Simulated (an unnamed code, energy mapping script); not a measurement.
# MnHO2 monolayer: exchange couplings from total energies

Wanted: the magnetic order of MnHO2 monolayer, its couplings and an estimate of its ordering temperature, by PBE+U (2.8 eV).

Calculated with the unnamed code; PBE with U = 2.8 eV on Mn d, ortho-atomic projectors; plane waves, U on orthogonalised atomic orbitals unless named otherwise, collinear spin, no spin–orbit coupling.

Most raw output is cut from this account.

**1. Set-up**

The cell holds 4 atoms: 1 Mn, 2 O and 1 H. Cell: a = 3.177 Å, b = 2.888 Å, c = 18.055 Å, α = 90.0°, β = 90.0°, γ = 117.0°. It derives from MnHO2. one layer cut from the bulk crystal, unrelaxed, 15 A of vacuum. Vacuum lies along c.

The cell comes from a database of computed structures, and need not be the one that the compound takes in experiment.

The U corrects the self-interaction that lets semilocal functionals spread d and f electrons too far. Its value here is typed, not computed.

**2. Probe run**

One run in the crystal's own cell, under PBEsol with U = 4.4 eV on Mn d, ortho-atomic projectors, shows which elements keep a moment. Transition or f elements with 0.3 μB or more enter the spin model; moments induced on other atoms do not.

input.yaml reads:

```yaml
crystal:
  lattice:
    - [3.17684992, 5.8e-08, 0.0]
    - [-1.31282392, 2.572505041, 0.0]
    - [0.0, 0.0, 18.054585]
  atoms:
    - { symbol: Mn, position: [0.053683, 0.026841, 0.531876], spin: 4.5 }
    - { symbol: O, position: [0.779624, 0.3898115, 0.472568] }
    - { symbol: O, position: [0.336483, 0.668241, 0.584593] }
    - { symbol: H, position: [0.806098, 0.4030485, 0.415407] }
magnetization:
  spin_polarized: true
kpoints:
  mp_grid: { grid: [10, 10, 1] }
hamiltonian:
  xc: pbesol
  hubbard:
    sites: [{ species: Mn, l: d, u_eff: 4.4 }]
    projectors: ortho-atomic
scf:
  occupations: { method: fermi_dirac, width: 0.05 }
output:
  eigenvalues: true
```

The run is started by

```console
> dft run input.yaml --threads 4 --pin off --max-ram 8192MiB --backend cpu --events-out ev --progress --plain --runs-dir out
```

Run time: 7.8 s. Hardware: 4 threads of Arm Neoverse V1, shared host; peak memory 0.5 GiB; 30 s of CPU time.

Spin moment in the sphere by atom:

```csv
atom,spin moment in the sphere (μB)
Mn1,3.39
O2,0.01
O3,-0.08
H4,0.01
```

The run ends ferromagnetic; Mn carries the moments.

**3. One set of occupation matrices for all orders**

A corrected shell can settle in several orbital fillings. One parallel run, with an occupation width a fifth wider than the orders use, therefore is to supply the occupation matrices. All orders start from them.

Changes to input.yaml since step 2:

```diff
@@ -15,8 +15,8 @@
 hamiltonian:
-  xc: pbesol
+  xc: pbe
   hubbard:
-    sites: [{ species: Mn, l: d, u_eff: 4.4 }]
+    sites: [{ species: Mn, l: d, u_eff: 2.8 }]
     projectors: ortho-atomic
 scf:
-  occupations: { method: fermi_dirac, width: 0.05 }
+  occupations: { method: fermi_dirac, width: 0.048 }
 output:
```

Run time: 9.7 s. Hardware: 4 threads; peak memory 0.49 GiB; 37 s of CPU time.

Read from the output:

* final state: ferromagnetic
* electrons in the corrected shells: 5.190 e
* largest moment: 3.299 μB

**4. Parallel start in cell A (8 atoms)**

Each cell gets its own parallel run on the same mesh, so that most of the mesh error cancels in the differences.

input.yaml reads:

```yaml
crystal:
  lattice:
    - [3.17684992, 5.8e-08, 0.0]
    - [-2.62564784, 5.145010082, 0.0]
    - [0.0, 0.0, 18.054585]
  atoms:
    - { symbol: Mn, position: [0.053683, 0.0134205, 0.531876], spin: 4.5 }
    - { symbol: Mn, position: [0.053683, 0.5134205, 0.531876], spin: 4.5 }
    - { symbol: O, position: [0.779624, 0.19490575, 0.472568] }
    - { symbol: O, position: [0.779624, 0.69490575, 0.472568] }
    - { symbol: O, position: [0.336483, 0.3341205, 0.584593] }
    - { symbol: O, position: [0.336483, 0.8341205, 0.584593] }
    - { symbol: H, position: [0.806098, 0.20152425, 0.415407] }
    - { symbol: H, position: [0.806098, 0.70152425, 0.415407] }
magnetization:
  spin_polarized: true
kpoints:
  mp_grid: { grid: [9, 5, 1] }
hamiltonian:
  xc: pbe
  hubbard:
    sites:
      - { species: Mn, l: d, u_eff: 2.8 }
      - { site: 0, l: d, u_eff: 2.8, starting_ns: [{ spin: up, occupation_matrix: mn1_major }, { spin: down, occupation_matrix: mn1_minor }] }
      - { site: 1, l: d, u_eff: 2.8, starting_ns: [{ spin: up, occupation_matrix: mn1_major }, { spin: down, occupation_matrix: mn1_minor }] }
    projectors: ortho-atomic
    occupation_matrices:
      mn1_major:
        matrix:
          - [0.995, -0.001, -0.001, -0.002, -0.003]
          - [-0.001, 0.926, 0.113, 0.076, -0.064]
          - [-0.001, 0.113, 0.762, -0.16, 0.111]
          - [-0.002, 0.076, -0.16, 0.885, 0.073]
          - [-0.003, -0.064, 0.111, 0.073, 0.933]
      mn1_minor:
        matrix:
          - [0.081, -0.011, -0.006, 0.006, 0.008]
          - [-0.011, 0.13, -0.04, -0.019, 0.051]
          - [-0.006, -0.04, 0.187, 0.081, -0.04]
          - [0.006, -0.019, 0.081, 0.15, -0.015]
          - [0.008, 0.051, -0.04, -0.015, 0.141]
scf:
  occupations: { method: fermi_dirac, width: 0.04 }
output:
  eigenvalues: true
  write_density: true
  write_potential: true
  elf: true
  volumetric_format: npy
```

Elapsed: 26 s, on 4 threads; peak memory 1 GiB; 100 s of CPU time.

Spin moment in the sphere by atom:

```csv
atom,spin moment in the sphere (μB)
Mn1,3.30
Mn2,3.30
O3,0.02
O4,0.02
O5,0.00
O6,0.00
H7,0.01
H8,0.01
```

The run ends ferromagnetic.

Spin density in the cb plane at fractional x = 0.780, with atoms of O and H within 0.2 Å of it.

Ten even steps from '0' (0.00 e/Å³) to '9' (0.46 e/Å³), each cell a mean:
```
00000000000000000000015962000000000000000000
00000000000000000000002541000000000000000000
00000000000000000000000110000000000000000000
00000000000000000000000000000000000000000000
00000000000000000000000000000000000000000000
00000000000000000000000110000000000000000000
00000000000000000000002541000000000000000000
00000000000000000000015962000000000000000000
00000000000000000000002541000000000000000000
00000000000000000000000110000000000000000000
00000000000000000000000000000000000000000000
00000000000000000000000000000000000000000000
00000000000000000000000110000000000000000000
00000000000000000000002541000000000000000000
```
Columns run along c (18.1 Å), rows up along b (5.8 Å). Atoms in or near the plane, at fractional coordinates: O at (0.47, 0.19), O at (0.47, 0.69), H at (0.42, 0.20), H at (0.42, 0.70).

ELF in the cb plane at fractional x = 0.780, with atoms of O and H within 0.2 Å of it. It is the smooth field of the valence electrons, not physical close to the nuclei.

Ten even steps from '0' (0.00) to '9' (0.96), each cell a mean:
```
00000000000000000000001321110000000000000000
00000000000000000112331111100000000000000000
00000000000000003666785100000000000000000000
00000000000000026998667200000000000000000000
00000000000000026998567200000000000000000000
00000000000000013666785100000000000000000000
00000000000000000112431111100000000000000000
00000000000000000000011321110000000000000000
00000000000000000112331111100000000000000000
00000000000000003666785100000000000000000000
00000000000000026998667200000000000000000000
00000000000000027998667200000000000000000000
00000000000000013676785100000000000000000000
00000000000000000112431111100000000000000000
```
Columns run along c (18.1 Å), rows up along b (5.8 Å). Atoms in or near the plane, at fractional coordinates: O at (0.47, 0.19), O at (0.47, 0.69), H at (0.42, 0.20), H at (0.42, 0.70).

**5. Order 2: compensated +−, cell A of 8 atoms**

This order reverses 2 of the 2 neighbours at 2.89 Å, 2 of the 4 neighbours at 3.18 Å and 2 of the 4 neighbours at 5.17 Å, counted for an average magnetic atom.

Changes to input.yaml since step 4:

```diff
@@ -7,3 +7,3 @@
     - { symbol: Mn, position: [0.053683, 0.0134205, 0.531876], spin: 4.5 }
-    - { symbol: Mn, position: [0.053683, 0.5134205, 0.531876], spin: 4.5 }
+    - { symbol: Mn, position: [0.053683, 0.5134205, 0.531876], spin: -4.5 }
     - { symbol: O, position: [0.779624, 0.19490575, 0.472568] }
@@ -24,3 +24,3 @@
       - { site: 0, l: d, u_eff: 2.8, starting_ns: [{ spin: up, occupation_matrix: mn1_major }, { spin: down, occupation_matrix: mn1_minor }] }
-      - { site: 1, l: d, u_eff: 2.8, starting_ns: [{ spin: up, occupation_matrix: mn1_major }, { spin: down, occupation_matrix: mn1_minor }] }
+      - { site: 1, l: d, u_eff: 2.8, starting_ns: [{ spin: up, occupation_matrix: mn1_minor }, { spin: down, occupation_matrix: mn1_major }] }
     projectors: ortho-atomic
```

Wall time 13 s (4 threads); peak memory 1 GiB; 51 s of CPU time.

Spin moment in the sphere by atom:

```csv
atom,spin moment in the sphere (μB)
Mn1,3.23
Mn2,-3.23
O3,0.01
O4,-0.01
O5,-0.05
O6,0.05
H7,0.00
H8,0.00
```

The run ends antiferromagnetic, 19.64 meV a magnetic atom below the parallel order of its cell.

Spin density in the cb plane at fractional x = 0.780, with atoms of O and H within 0.2 Å of it.

Ten even steps from '0' (-0.44 e/Å³) to '9' (0.45 e/Å³), each cell a mean:
```
44444444444444444444557985544444444444444444
44444444444444444444456775544444444444444444
44444444444444444444445555444444444444444444
44444444444444444444444554444444444444444444
44444444444444444444454444444444444444444444
44444444444444444444454444444444444444444444
44444444444444444444443224444444444444444444
44444444444444444444442013444444444444444444
44444444444444444444443224444444444444444444
44444444444444444444554444444444444444444444
44444444444444444444555444444444444444444444
44444444444444444444544554444444444444444444
44444444444444444444445555444444444444444444
44444444444444444444456775544444444444444444
```
Columns run along c (18.1 Å), rows up along b (5.8 Å). Atoms in or near the plane, at fractional coordinates: O at (0.47, 0.19), O at (0.47, 0.69), H at (0.42, 0.20), H at (0.42, 0.70).

ELF in the cb plane at fractional x = 0.780, with atoms of O and H within 0.2 Å of it. It is the smooth field of the valence electrons, not physical close to the nuclei.

Values, 8 rows by 16 columns, each cell a mean:
```
0.00 0.00 0.00 0.00 0.00 0.01 0.05 0.15 0.22 0.14 0.04 0.00 0.00 0.00 0.00 0.00
0.00 0.00 0.00 0.00 0.00 0.11 0.62 0.70 0.27 0.06 0.01 0.00 0.00 0.00 0.00 0.00
0.00 0.00 0.00 0.00 0.00 0.21 0.91 0.66 0.37 0.04 0.01 0.00 0.00 0.00 0.00 0.00
0.00 0.00 0.00 0.00 0.00 0.04 0.31 0.51 0.20 0.09 0.02 0.00 0.00 0.00 0.00 0.00
0.00 0.00 0.00 0.00 0.00 0.01 0.05 0.15 0.21 0.14 0.04 0.00 0.00 0.00 0.00 0.00
0.00 0.00 0.00 0.00 0.00 0.11 0.62 0.71 0.26 0.06 0.01 0.00 0.00 0.00 0.00 0.00
0.00 0.00 0.00 0.00 0.00 0.21 0.90 0.66 0.37 0.04 0.01 0.00 0.00 0.00 0.00 0.00
0.00 0.00 0.00 0.00 0.00 0.05 0.32 0.51 0.20 0.09 0.02 0.00 0.00 0.00 0.00 0.00
```
Columns run along c (18.1 Å), rows up along b (5.8 Å). Atoms in or near the plane, at fractional coordinates: O at (0.47, 0.19), O at (0.47, 0.69), H at (0.42, 0.20), H at (0.42, 0.70).

**6. Parallel start in cell B (8 atoms)**

The parallel order again, as the reference for this cell.

This run holds the same structure in another cell (a 3.177 → 6.354 Å, b 5.776 → 2.888 Å).

input.yaml reads:

```yaml
crystal:
  lattice:
    - [6.35369984, 1.16e-07, 0.0]
    - [-1.31282392, 2.572505041, 0.0]
    - [0.0, 0.0, 18.054585]
  atoms:
    - { symbol: Mn, position: [0.0268415, 0.026841, 0.531876], spin: 4.5 }
    - { symbol: Mn, position: [0.5268415, 0.026841, 0.531876], spin: 4.5 }
    - { symbol: O, position: [0.389812, 0.3898115, 0.472568] }
    - { symbol: O, position: [0.889812, 0.3898115, 0.472568] }
    - { symbol: O, position: [0.1682415, 0.668241, 0.584593] }
    - { symbol: O, position: [0.6682415, 0.668241, 0.584593] }
    - { symbol: H, position: [0.403049, 0.4030485, 0.415407] }
    - { symbol: H, position: [0.903049, 0.4030485, 0.415407] }
magnetization:
  spin_polarized: true
kpoints:
  mp_grid: { grid: [5, 10, 1] }
hamiltonian:
  xc: pbe
  hubbard:
    sites:
      - { species: Mn, l: d, u_eff: 2.8 }
      - { site: 0, l: d, u_eff: 2.8, starting_ns: [{ spin: up, occupation_matrix: mn1_major }, { spin: down, occupation_matrix: mn1_minor }] }
      - { site: 1, l: d, u_eff: 2.8, starting_ns: [{ spin: up, occupation_matrix: mn1_major }, { spin: down, occupation_matrix: mn1_minor }] }
    projectors: ortho-atomic
    occupation_matrices:
      mn1_major:
        matrix:
          - [0.995, -0.001, -0.001, -0.002, -0.003]
          - [-0.001, 0.926, 0.113, 0.076, -0.064]
          - [-0.001, 0.113, 0.762, -0.16, 0.111]
          - [-0.002, 0.076, -0.16, 0.885, 0.073]
          - [-0.003, -0.064, 0.111, 0.073, 0.933]
      mn1_minor:
        matrix:
          - [0.081, -0.011, -0.006, 0.006, 0.008]
          - [-0.011, 0.13, -0.04, -0.019, 0.051]
          - [-0.006, -0.04, 0.187, 0.081, -0.04]
          - [0.006, -0.019, 0.081, 0.15, -0.015]
          - [0.008, 0.051, -0.04, -0.015, 0.141]
scf:
  occupations: { method: fermi_dirac, width: 0.04 }
output:
  eigenvalues: true
```

Elapsed: 23 s, on 4 threads; peak memory 0.91 GiB; 88 s of CPU time.

The run ends ferromagnetic. For each magnetic atom its energy differs from the parallel run of the first cell by 0.13 meV, an error that one common reference would have brought in.

**7. Run 4 (compensated +−; cell B, 8 atoms)**

This order reverses 0 of the 2 neighbours at 2.89 Å, 4 of the 4 neighbours at 3.18 Å and 4 of the 4 neighbours at 5.17 Å, counted for an average magnetic atom.

Changes to input.yaml since step 6:

```diff
@@ -7,3 +7,3 @@
     - { symbol: Mn, position: [0.0268415, 0.026841, 0.531876], spin: 4.5 }
-    - { symbol: Mn, position: [0.5268415, 0.026841, 0.531876], spin: 4.5 }
+    - { symbol: Mn, position: [0.5268415, 0.026841, 0.531876], spin: -4.5 }
     - { symbol: O, position: [0.389812, 0.3898115, 0.472568] }
@@ -24,3 +24,3 @@
       - { site: 0, l: d, u_eff: 2.8, starting_ns: [{ spin: up, occupation_matrix: mn1_major }, { spin: down, occupation_matrix: mn1_minor }] }
-      - { site: 1, l: d, u_eff: 2.8, starting_ns: [{ spin: up, occupation_matrix: mn1_major }, { spin: down, occupation_matrix: mn1_minor }] }
+      - { site: 1, l: d, u_eff: 2.8, starting_ns: [{ spin: up, occupation_matrix: mn1_minor }, { spin: down, occupation_matrix: mn1_major }] }
     projectors: ortho-atomic
```

It took 22 s on 4 threads; peak memory 0.94 GiB; 87 s of CPU time.

The run ends antiferromagnetic, 18.35 meV a magnetic atom below the parallel order of its cell.

**8. Run 5 (parallel; cell C, 12 atoms)**

A new cell needs its own zero of energy.

input.yaml reads:

```yaml
crystal:
  lattice:
    - [3.17684992, 5.8e-08, 0.0]
    - [-3.93847176, 7.717515123, 0.0]
    - [0.0, 0.0, 18.054585]
  atoms:
    - { symbol: Mn, position: [0.053683, 0.008947, 0.531876], spin: 4.5 }
    - { symbol: Mn, position: [0.053683, 0.342280333, 0.531876], spin: 4.5 }
    - { symbol: Mn, position: [0.053683, 0.675613667, 0.531876], spin: 4.5 }
    - { symbol: O, position: [0.779624, 0.129937167, 0.472568] }
    - { symbol: O, position: [0.779624, 0.4632705, 0.472568] }
    - { symbol: O, position: [0.779624, 0.796603833, 0.472568] }
    - { symbol: O, position: [0.336483, 0.222747, 0.584593] }
    - { symbol: O, position: [0.336483, 0.556080333, 0.584593] }
    - { symbol: O, position: [0.336483, 0.889413667, 0.584593] }
    - { symbol: H, position: [0.806098, 0.1343495, 0.415407] }
    - { symbol: H, position: [0.806098, 0.467682833, 0.415407] }
    - { symbol: H, position: [0.806098, 0.801016167, 0.415407] }
magnetization:
  spin_polarized: true
kpoints:
  mp_grid: { grid: [9, 4, 1] }
hamiltonian:
  xc: pbe
  hubbard:
    sites:
      - { species: Mn, l: d, u_eff: 2.8 }
      - { site: 0, l: d, u_eff: 2.8, starting_ns: [{ spin: up, occupation_matrix: mn1_major }, { spin: down, occupation_matrix: mn1_minor }] }
      - { site: 1, l: d, u_eff: 2.8, starting_ns: [{ spin: up, occupation_matrix: mn1_major }, { spin: down, occupation_matrix: mn1_minor }] }
      - { site: 2, l: d, u_eff: 2.8, starting_ns: [{ spin: up, occupation_matrix: mn1_major }, { spin: down, occupation_matrix: mn1_minor }] }
    projectors: ortho-atomic
    occupation_matrices:
      mn1_major:
        matrix:
          - [0.995, -0.001, -0.001, -0.002, -0.003]
          - [-0.001, 0.926, 0.113, 0.076, -0.064]
          - [-0.001, 0.113, 0.762, -0.16, 0.111]
          - [-0.002, 0.076, -0.16, 0.885, 0.073]
          - [-0.003, -0.064, 0.111, 0.073, 0.933]
      mn1_minor:
        matrix:
          - [0.081, -0.011, -0.006, 0.006, 0.008]
          - [-0.011, 0.13, -0.04, -0.019, 0.051]
          - [-0.006, -0.04, 0.187, 0.081, -0.04]
          - [0.006, -0.019, 0.081, 0.15, -0.015]
          - [0.008, 0.051, -0.04, -0.015, 0.141]
scf:
  occupations: { method: fermi_dirac, width: 0.04 }
output:
  eigenvalues: true
```

Elapsed: 39 s, on 4 threads; peak memory 1.4 GiB; 2.5 min of CPU time.

The run ends ferromagnetic. For each magnetic atom its energy differs from the parallel run of the first cell by 0.05 meV, an error that one common reference would have brought in.

**9. Uncompensated ++− start in cell C (12 atoms)**

This order reverses 1.33 of the 2 neighbours at 2.89 Å, 1.33 of the 4 neighbours at 3.18 Å and 2.67 of the 4 neighbours at 5.17 Å, counted for an average magnetic atom.

Changes to input.yaml since step 8:

```diff
@@ -8,3 +8,3 @@
     - { symbol: Mn, position: [0.053683, 0.342280333, 0.531876], spin: 4.5 }
-    - { symbol: Mn, position: [0.053683, 0.675613667, 0.531876], spin: 4.5 }
+    - { symbol: Mn, position: [0.053683, 0.675613667, 0.531876], spin: -4.5 }
     - { symbol: O, position: [0.779624, 0.129937167, 0.472568] }
@@ -29,3 +29,3 @@
       - { site: 1, l: d, u_eff: 2.8, starting_ns: [{ spin: up, occupation_matrix: mn1_major }, { spin: down, occupation_matrix: mn1_minor }] }
-      - { site: 2, l: d, u_eff: 2.8, starting_ns: [{ spin: up, occupation_matrix: mn1_major }, { spin: down, occupation_matrix: mn1_minor }] }
+      - { site: 2, l: d, u_eff: 2.8, starting_ns: [{ spin: up, occupation_matrix: mn1_minor }, { spin: down, occupation_matrix: mn1_major }] }
     projectors: ortho-atomic
```

Elapsed: 39 s, on 4 threads; peak memory 1.4 GiB.

The run ends ferrimagnetic, 12.39 meV a magnetic atom below the parallel order of its cell.

[end of part 1 of 2]

[Logs and program files are shortened in this print: banners, set-up blocks, solver, clock and traceback lines can be left out without a mark of their own.]

[Logs are printed without paths, hosts, clocks, repeated set-up lines and the standing remarks that a program may print on its own settings, such as how far it seeks lower states.]

[Hosts, paths, dates, database ids (printed as entryN), source tags and the programs' standing remarks are cut or masked in the printed files.]

[Where a cell is said to come from a database of computed structures, the database is the Materials Project.]
